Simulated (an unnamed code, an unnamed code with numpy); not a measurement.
# Band extrema and thermoelectric coefficients of MgO (Periclase), part 2 of 2

Wanted: the gap, valleys, effective masses and constant-relaxation-time transport of MgO (Periclase).

unnamed code; DFT PBEsol, scalar-relativistic, plane waves, norm-conserving pseudopotentials.

So far, gap on the ground-state mesh (eV): step 2 (a first look on a coarse mesh) 4.63; step 5 (k-mesh 10×10×10, smearing width 0.01 eV, other band count) 4.63.

The database entry behind the starting cell differs from later determinations by our own check (about 0.1 % long), so it need not match the best structure at ambient conditions.

### 6. Transport from the interpolated bands

Boltzmann transport with one relaxation time: doping only moves the chemical potential, and τ drops out of the Seebeck and Hall coefficients.

This step: DFT PBEsol, scalar-relativistic, plane waves, norm-conserving pseudopotentials (unnamed code with numpy post-processing).

This step gave:

| Property | Result |
| --- | --- |
| hole density-of-states mass at 300 K | 5.19 m_e, all valleys |
| electron density-of-states mass at 300 K | 0.351 m_e, all valleys; rough where light |
| gap used | 4.631 eV |

Rigid bands, constant relaxation time; rows that the mesh does not resolve are left out; x, y and z agree. Transport, by row, the first 40 of 46 rows:

| T (K) | doping (cm^-3, + holes) | mu - E_VBM (eV) | S x (uV/K) | sigma/tau x (1/(Ω m s)) | kappa_e/tau x (W/(m K s)) | S² sigma/tau x (W/(m K² s)) | R_H, B along z (cm³/C) | Lorenz number (1e-8 V²/K²) | conductivity mass (m_e) | minority/majority carriers | mean S with tau ~ 1/DOS (uV/K) |
| --- | --- | --- | --- | --- | --- | --- | --- | --- | --- | --- | --- |
| 300 | -1.00e21 | 5.499 | -11.9 | 5.62e19 | 4.13e14 | 7.91e9 | -0.00624 | 2.45 | 0.502 | 1.20e-93 | -4.1 |
| 300 | -3.00e20 | 5.059 | -25 | 2.02e19 | 1.46e14 | 1.26e10 | -0.0208 | 2.42 | 0.419 | 1.00e-85 | -6.5 |
| 300 | -1.00e20 | 4.845 | -48.7 | 7.40e18 | 5.18e13 | 1.76e10 | -0.0624 | 2.33 | 0.381 | 1.20e-81 | -31.4 |
| 300 | -3.00e19 | 4.723 | -100.3 | 2.33e18 | 1.50e13 | 2.35e10 | -0.208 | 2.14 | 0.363 | 4.40e-79 | -71.8 |
| 300 | -3.00e18 | 4.621 | -267 | 2.39e17 | 1.34e12 | 1.70e10 | -2.07 | 1.87 | 0.354 | 2.30e-76 | -221.7 |
| 300 | -1.00e18 | 4.59 | -358.9 | 7.96e16 | 4.41e11 | 1.03e10 | -6.23 | 1.84 | 0.354 | 2.30e-75 | -310.9 |
| 300 | -1.00e17 | 4.529 | -556.1 | 7.96e15 | 4.38e10 | 2.46e9 | -62.3 | 1.83 | 0.354 | 2.50e-73 | -506.6 |
| 300 | 1.00e17 | 0.2067 | 910.4 | 1.23e15 | 6.85e9 | 1.02e9 | 81.7 | 1.85 | 2.28 | 2.50e-73 | 862.5 |
| 300 | 1.00e18 | 0.1472 | 712 | 1.23e16 | 6.85e10 | 6.25e9 | 8.17 | 1.85 | 2.28 | 2.50e-75 | 664.1 |
| 300 | 3.00e18 | 0.1187 | 617.4 | 3.70e16 | 2.05e11 | 1.41e10 | 2.72 | 1.85 | 2.28 | 2.80e-76 | 569.6 |
| 300 | 1.00e19 | 0.0874 | 513.8 | 1.23e17 | 6.85e11 | 3.26e10 | 0.816 | 1.85 | 2.28 | 2.50e-77 | 466.2 |
| 300 | 3.00e19 | 0.0584 | 419.6 | 3.70e17 | 2.06e12 | 6.52e10 | 0.272 | 1.86 | 2.28 | 2.70e-78 | 372.5 |
| 300 | 1.00e20 | 0.0252 | 317.4 | 1.24e18 | 6.94e12 | 1.25e11 | 0.081 | 1.87 | 2.28 | 2.20e-79 | 272 |
| 300 | 3.00e20 | -0.0089 | 227 | 3.72e18 | 2.13e13 | 1.92e11 | 0.0267 | 1.91 | 2.27 | 2.00e-80 | 185.4 |
| 300 | 1.00e21 | -0.0592 | 137 | 1.24e19 | 7.61e13 | 2.33e11 | 0.00782 | 2.04 | 2.27 | 8.50e-82 | 102.5 |
| 600 | -1.00e21 | 5.495 | -24.3 | 5.61e19 | 8.12e14 | 3.32e10 | -0.00624 | 2.41 | 0.502 | 6.10e-47 | -8 |
| 600 | -3.00e20 | 5.053 | -49.3 | 2.00e19 | 2.81e14 | 4.88e10 | -0.0208 | 2.33 | 0.422 | 1.00e-42 | -21.1 |
| 600 | -1.00e20 | 4.834 | -93.5 | 7.29e18 | 9.45e13 | 6.37e10 | -0.0625 | 2.16 | 0.387 | 2.20e-40 | -62.4 |
| 600 | -3.00e19 | 4.701 | -169.2 | 2.28e18 | 2.70e13 | 6.52e10 | -0.208 | 1.97 | 0.371 | 9.60e-39 | -130.2 |
| 600 | -1.00e19 | 4.621 | -254 | 7.69e17 | 8.69e12 | 4.97e10 | -0.625 | 1.88 | 0.366 | 1.30e-37 | -210.4 |
| 600 | -3.00e18 | 4.551 | -354.2 | 2.32e17 | 2.57e12 | 2.91e10 | -2.08 | 1.85 | 0.365 | 1.70e-36 | -308.3 |
| 600 | -1.00e18 | 4.492 | -447.8 | 7.74e16 | 8.52e11 | 1.55e10 | -6.24 | 1.83 | 0.364 | 1.60e-35 | -401.1 |
| 600 | -1.00e17 | 4.372 | -645.8 | 7.74e15 | 8.50e10 | 3.23e9 | -62.4 | 1.83 | 0.364 | 1.70e-33 | -598.7 |
| 600 | 1.00e17 | 0.4693 | 1001 | 1.22e15 | 1.38e10 | 1.23e9 | 77 | 1.88 | 2.3 | 1.70e-33 | 951.5 |
| 600 | 1.00e18 | 0.3502 | 802.2 | 1.22e16 | 1.38e11 | 7.88e9 | 7.7 | 1.88 | 2.3 | 1.70e-35 | 753.1 |
| 600 | 3.00e18 | 0.2934 | 707.6 | 3.67e16 | 4.13e11 | 1.84e10 | 2.57 | 1.88 | 2.3 | 1.90e-36 | 658.4 |
| 600 | 1.00e19 | 0.231 | 603.9 | 1.22e17 | 1.38e12 | 4.46e10 | 0.77 | 1.88 | 2.3 | 1.70e-37 | 554.8 |
| 600 | 3.00e19 | 0.1738 | 509.4 | 3.67e17 | 4.14e12 | 9.53e10 | 0.256 | 1.88 | 2.3 | 1.80e-38 | 460.4 |
| 600 | 1.00e20 | 0.1101 | 406.2 | 1.22e18 | 1.38e13 | 2.02e11 | 0.0768 | 1.89 | 2.3 | 1.60e-39 | 357.6 |
| 600 | 3.00e20 | 0.0494 | 313.3 | 3.67e18 | 4.19e13 | 3.60e11 | 0.0255 | 1.9 | 2.3 | 1.70e-40 | 265.6 |
| 600 | 1.00e21 | -0.0265 | 215.5 | 1.22e19 | 1.44e14 | 5.66e11 | 0.00754 | 1.97 | 2.31 | 1.10e-41 | 170.2 |
| 900 | -3.00e20 | 5.044 | -72.8 | 1.98e19 | 3.99e14 | 1.05e11 | -0.0209 | 2.24 | 0.427 | 3.20e-28 | -36.4 |
| 900 | -1.00e20 | 4.816 | -130.6 | 7.14e18 | 1.32e14 | 1.22e11 | -0.0626 | 2.05 | 0.395 | 1.80e-26 | -90 |
| 900 | -3.00e19 | 4.663 | -216.6 | 2.22e18 | 3.82e13 | 1.04e11 | -0.209 | 1.91 | 0.381 | 4.30e-25 | -171.8 |
| 900 | -1.00e19 | 4.559 | -305.5 | 7.47e17 | 1.25e13 | 6.98e10 | -0.626 | 1.86 | 0.377 | 4.90e-24 | -258.5 |
| 900 | -3.00e18 | 4.46 | -407.2 | 2.25e17 | 3.72e12 | 3.73e10 | -2.09 | 1.84 | 0.376 | 5.90e-23 | -359.1 |
| 900 | -1.00e18 | 4.372 | -501.3 | 7.51e16 | 1.24e12 | 1.89e10 | -6.26 | 1.83 | 0.375 | 5.40e-22 | -452.9 |
| 900 | -1.00e17 | 4.193 | -699.4 | 7.52e15 | 1.24e11 | 3.68e9 | -62.6 | 1.83 | 0.375 | 5.50e-20 | -650.9 |
| 900 | 1.00e17 | 0.7538 | 1056 | 1.20e15 | 2.05e10 | 1.34e9 | 73.7 | 1.9 | 2.35 | 5.50e-20 | 1002 |
| 900 | 1.00e18 | 0.5752 | 857.9 | 1.20e16 | 2.05e11 | 8.83e9 | 7.37 | 1.9 | 2.35 | 5.50e-22 | 804.1 |

Mean of the diagonal. Table of Seebeck coefficient by p-type doping:

| p-type doping (cm^-3) | 300 K (μV/K) | 600 K (μV/K) | 900 K (μV/K) |
| --- | --- | --- | --- |
| 1.0e17 | 910 | 1001 | 1056 |
| 1.0e18 | 712 | 802 | 858 |
| 3.0e18 | 617 | 708 | 763 |
| 1.0e19 | 514 | 604 | 660 |
| 3.0e19 | 420 | 509 | 565 |
| 1.0e20 | 317 | 406 | 462 |
| 3.0e20 | 227 | 313 | 368 |
| 1.0e21 | 137 | 216 | 268 |

Table of density of states by energy, zero at the valence-band maximum; read off at these points:

| energy (eV) | density of states (states/eV/cell) |
| --- | --- |
| -1.500 | 1.60 |
| -1.250 | 2.51 |
| -1.000 | 2.65 |
| -0.750 | 2.84 |
| -0.700 | 2.96 |
| -0.500 | 1.67 |
| -0.250 | 0.898 |
| 0.000 | 0.0985 |
| 0.250 | 0 |
| 0.500 | 0 |
| 0.750 | 0 |
| 1.000 | 0 |
| 1.250 | 0 |
| 1.500 | 0 |
| 1.750 | 0 |
| 2.000 | 0 |
| 2.250 | 0 |
| 2.500 | 0 |
| 2.750 | 0 |
| 3.000 | 0 |
| 3.250 | 0 |
| 3.500 | 0 |
| 3.750 | 0 |
| 4.000 | 0 |
| 4.250 | 0 |
| 4.500 | 0 |
| 4.750 | 0.00925 |
| 5.000 | 0.0195 |
| 5.250 | 0.0298 |
| 5.500 | 0.037 |
| 5.750 | 0.0487 |
| 6.000 | 0.0665 |

Settings: bands on 20×20×20 points, 1607 star functions (5 a point), sums on 120×120×120; no shift of the gap.

The thermal density-of-states mass of electrons, 0.35 mₑ, agrees with 0.34 mₑ from the curvature and the valley count.

### 7. Outcome

| Property | Result |
| --- | --- |
| gap | 4.631 eV, direct |
| valence-band maximum | Γ |
| conduction-band minimum | Γ |
| electron masses (mₑ) | 0.343, 0.343, 0.343 |
| hole masses along [100], from the top branch down (mₑ) | 2.1, 2.1, 0.385 |
| hole masses along [111], from the top branch down (mₑ) | 3.66, 3.66, 0.333 |
| Seebeck coefficient at 300 K, p-type 1e19 cm⁻³ (x, y, z) | 514, 514, 514 µV/K |

MgO (Periclase) has a direct gap of 4.63 eV at this level, from Γ to Γ, with conductivity masses of 0.34 mₑ (from the curvature) for electrons and 2.3 mₑ (thermal average) for holes. The conduction valley is nearly isotropic. The valence top is 3-fold degenerate, so holes have several branches whose masses depend on direction. At 1e20 cm⁻³ and 300 K the power factor over τ is larger for holes, by a factor of 7.1; equal relaxation times are assumed, which favours heavy bands. Between 1e17 and 1e18 cm⁻³ the Seebeck coefficient of holes falls by 198 µV/K, the (k/e) ln 10 = 198 µV/K a decade of a non-degenerate gas. Semilocal functionals usually give gaps that are too small, and light masses that are too light along with them. Without spin–orbit coupling the valence top is threefold; the coupling would split off one band and change the heavy-hole masses.

Computed beside measured:

```
                 quantity  measured  PBEsol norm-conserving
band gap (least gap) (eV)      7.83         4.63 (-3.20 eV)
```

Measured values from arxiv:0908.1581 (2009).

**Verdict.** The band gap is off by -3.20 eV: a clear miss. Local and semilocal functionals usually give gaps below the measured ones. Zero-point and thermal motion shift the measured gap.

Measured cost of this study's runs, whether or not they are used above (unnamed code, PBEsol, MgO, 2 atoms, cutoff 1142.9 eV), all on 4 threads of Arm Neoverse V1, shared host:

| run | k-mesh | dense mesh | wall time |
| --- | --- | --- | --- |
| SCF | 8×8×8 | – | 1.2 s |
| SCF | 10×10×10 | – | 1.2 s |
| SCF, dense-mesh levels and bands, from a saved state | 10×10×10 | 20×20×20 | 3.4 s |
| SCF and states at listed k-points, from a saved state | 10×10×10 | – | 1.8 s |

[Launcher and loader lines and one remark on files are left out of these logs.]

[Logs are printed without paths, hosts, clocks, repeated set-up lines and the standing remarks that a program may print on its own settings, such as how far it seeks lower states.]

[Hosts, paths, dates, database ids (printed as entryN), source tags and the programs' standing remarks are cut or masked in the printed files.]
